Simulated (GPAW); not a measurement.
Computed results, one entry a study.

## HfSeS (P3m1): G0W0 with GPAW, start to end

Symmetry: P3m1, No. 156, trigonal system. Conventional cell: a = 3.702 Å, b = 3.702 Å, c = 6.283 Å, α = 90.00°, β = 90.00°, γ = 120.00°. Nearest to Hf lie 3 S at 2.54 Å and 3 Se at 2.67 Å. Se has 3 Hf at 2.67 Å nearest. Nearest to S lie 3 Hf at 2.54 Å. Farther neighbours and most contacts between anions are not listed.

| Item | Value |
| --- | --- |
| method | DFT, LDA, plane waves, PAW (and 1 further level or step) |
| program | GPAW 26.7.0 |
| settings of one run | cutoff 450 eV, GPAW PAW setups 1.2.1 data release, 3×3×2 k-mesh, nbands 131 |
| cost | 3 runs, 24 s in all on 4 MPI ranks of Arm Neoverse V2, shared host (the runs of this entry) |
| notes | The cell and positions are those that the Materials Project relaxed with its own functionals (PBE, PBE+U or r2SCAN), kept fixed. Limits: no spin-orbit coupling. Only 2 of the mesh’s irreducible points were corrected, so a valley elsewhere could overtake. Bands and cutoff are finite, so the gap is not at the basis limit. The miss can reach some tenths of an eV and take either sign; the mesh is an error of its own. The 3×3×2 mesh is coarse for this cell, which bears on the long-range parts of exchange and screening. |
| LDA gap | 0.65 eV, indirect |
| G0W0 gap on the mesh | 1.82 eV |
| G0W0 gap over the zone (rigid shift) | 1.64 eV |
| GW settings | 3×3×2 mesh, 121 bands, screening to 80 eV, Godby-Needs plasmon pole |
| known limits | not at the basis limit; no spin-orbit coupling; coarse k mesh |

G0W0 moves the gap on the mesh from 0.82 eV to 1.82 eV (+0.99 eV), with Z of 0.79 and 0.79 at the edges. The mesh misses the band edges by 0.18 eV in all; a rigid shift gives 1.64 eV for the zone.

[Runs of the session that timed out or met a known fault of the program may be left out.]

[Hosts, paths, dates, database ids (printed as entryN), source tags and the programs' standing remarks are cut or masked in the printed files.]
